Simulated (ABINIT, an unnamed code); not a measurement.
Two runs on RbCaH3 (Pm-3m).

```xyz
5
Lattice="4.5470 0.0000 0.0000 0.0000 4.5470 0.0000 0.0000 0.0000 4.5470" Properties=species:S:1:pos:R:3 pbc="T T T"
Rb    0.0000    0.0000    0.0000
Ca    2.2735    2.2735    2.2735
H     0.0000    2.2735    2.2735
H     2.2735    0.0000    2.2735
H     2.2735    2.2735    0.0000
```

The cell and positions come from the Crystallography Open Database and are kept as given unless a step says otherwise.

The first (ABINIT, G0W0 on LDA, norm-conserving files, 2×2×2 mesh, 73 bands, screening to 114.3 eV, Godby-Needs plasmon pole) moved the gap on the mesh from 2.93 eV to 5.38 eV.

Question: What gap does the second give (ABINIT, G0W0 on LDA, norm-conserving files, 2×2×2 mesh, 163 bands, screening to 176.9 eV, Godby-Needs plasmon pole)?

5.45 eV, that is +0.07 eV from the first. More bands and a higher cutoff deepen the correlation part, unequally for the two edges.

In the G0W0 run levels were corrected at 2 k points alone, so a gap called «on the mesh» is the least over those, and an edge elsewhere would be missed.

The 2×2×2 mesh is coarse for this cell, which bears on the long-range parts of exchange and screening.

Measured cost of this study's runs, whether or not they are used above (ABINIT, LDA, RbCaH3, 5 atoms, cutoff 31 Ha), all on 1 thread of Arm Neoverse V1, shared host:

| run | k-mesh | bands | screening cutoff | frequencies | wall time |
| --- | --- | --- | --- | --- | --- |
| SCF | 4×4×4 | – | – | – | 24 s |
| states at fixed density | 2×2×2 | 179 | – | – | 2.4 min |
| screening | 2×2×2 | 73 | 4.2 Ha | plasmon pole | 14 s |
| G0W0 self-energy | 2×2×2 | 73 | 4.2 Ha | plasmon pole | 15 s |
| screening | 2×2×2 | 163 | 6.5 Ha | plasmon pole | 45 s |
| G0W0 self-energy | 2×2×2 | 163 | 6.5 Ha | plasmon pole | 91 s |

Each time is that of one step. Some steps read the files of earlier runs, which need not all be listed here.

[Paths, hosts, dates, memory and timing lines, banners, echoed tables and standing remarks are left out of the program output.]

[Logs are printed without paths, hosts, clocks, repeated set-up lines and the standing remarks that a program may print on its own settings, such as how far it seeks lower states.]

[Runs of the session that timed out or met a known fault of the program may be left out.]

[Hosts, paths, dates, database ids (printed as entryN), source tags and the programs' standing remarks are cut or masked in the printed files.]

[G0W0 gaps are taken among the corrected bands and points alone; a level outside them can change the order at an edge.]

[Where the unnamed code stands beside ABINIT at settings called matched, ABINIT's density can come from a denser mesh and the files from another edition; pairs whose starting gaps differed by over 0.03 eV were left out, so agreement reads better than it is.]
